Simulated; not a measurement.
# TaN (Fm-3m): energy less the reference against volume, fitted and tested on a withheld row

System: TaN (Fm-3m), 1 N and 1 Ta in the cell. From the study “TaN (Fm-3m): zone-centre modes under pressure”.

Method: DFT PBEsol, scalar-relativistic, plane waves, PAW; PAW set soft_1. Settings shared by all rows: cutoff 420 eV, 16×16×16 k-mesh. Spin-orbit coupling is left out, which can matter for the heavy elements here. The PAW files were made for PBE; the program adapts parts of them to the functional of the run, but their partial waves stay those of PBE, an approximation that was not tested in this session. Only the zone centre was solved, so an instability at another wavevector cannot show here.

Each row is one cell with its response, relaxed at fixed volume as far as symmetry leaves anything free; energies are extrapolated to zero smearing, and E0 is that at rest; shape and atoms are relaxed in each cell where symmetry leaves them free; all runs use 16×16×16 k points and Methfessel-Paxton smearing of 0.2 eV.

Results; the value marked ? is withheld:

```tsv
volume (Å³/atom)	energy less the reference (meV/atom)
9.4194	?
9.6287	86.8
9.838	47.0
10.047	20.1
10.257	4.8
10.361	1.2
10.466	0.0
10.675	4.5
10.885	17.4
11.094	37.8
```

Q: Fit the rows given and predict the energy less the reference at volume = 9.4194 Å³/atom.

**Law.** Energy against volume follows the Birch–Murnaghan form, which is a polynomial in the Eulerian strain: third order, a cubic in t = (V/10.361)^(−2/3) − 1. In symbols, E = c0 + c1 t + c2 t² + c3 t³, with energy less the reference in meV/atom.

**Fit.** Least squares on 9 rows gives c0 = 1.1897, c1 = 357.103, c2 = 26719.3 and c3 = 5752.47.

```tsv
volume (Å³/atom)	t	computed	fit	computed − fit
9.6287	0.050081	86.8	86.81	-0.01
9.838	0.035134	47.0	46.97	0.03
10.047	0.020728	20.1	20.12	-0.02
10.257	0.0067482	4.8	4.82	-0.02
10.361	0	1.2	1.19	0.01
10.466	-0.0066996	0.0	-0.01	0.01
10.675	-0.019707	4.5	4.49	0.01
10.885	-0.032356	17.4	17.41	-0.01
11.094	-0.044548	37.8	37.80	0.00
```

The slope vanishes at t = -0.006697, so the minimum lies at V = 10.361 × (1 + t)^(−3/2) = 10.47 Å³/atom. There B = V d²E/dV² = (4/9)(1 + t)² (d²E/dt²) / V = 357 GPa.

**Prediction.** At volume = 9.4194 Å³/atom, t = 0.065579, so the law predicts 141.14 meV/atom. The computed value is 141.0 meV/atom, 0.14 below the prediction. The row lies beyond the fitted rows, so this is an extrapolation. The miss is 8.3 times the rms residual of the fit, 0.02.

Measured cost of this study's runs, whether or not they are used above (PBEsol, TaN, 2 atoms, k-mesh 16×16×16, cutoff 420 eV), all on 4 threads of Intel Xeon at 2.60GHz (Ice Lake), shared host:

| run | runs | wall time |
| --- | --- | --- |
| cell relaxation | 2 | 2 to 3.6 s each |
| DFPT phonons | 10 | 6.7 to 7.9 s each |
| SCF | 9 | 0.96 to 1.7 s each |

[Logs are printed without paths, hosts, clocks, repeated set-up lines and the standing remarks that a program may print on its own settings, such as how far it seeks lower states.]

[Hosts, paths, dates, database ids (printed as entryN), source tags and the programs' standing remarks are cut or masked in the printed files.]
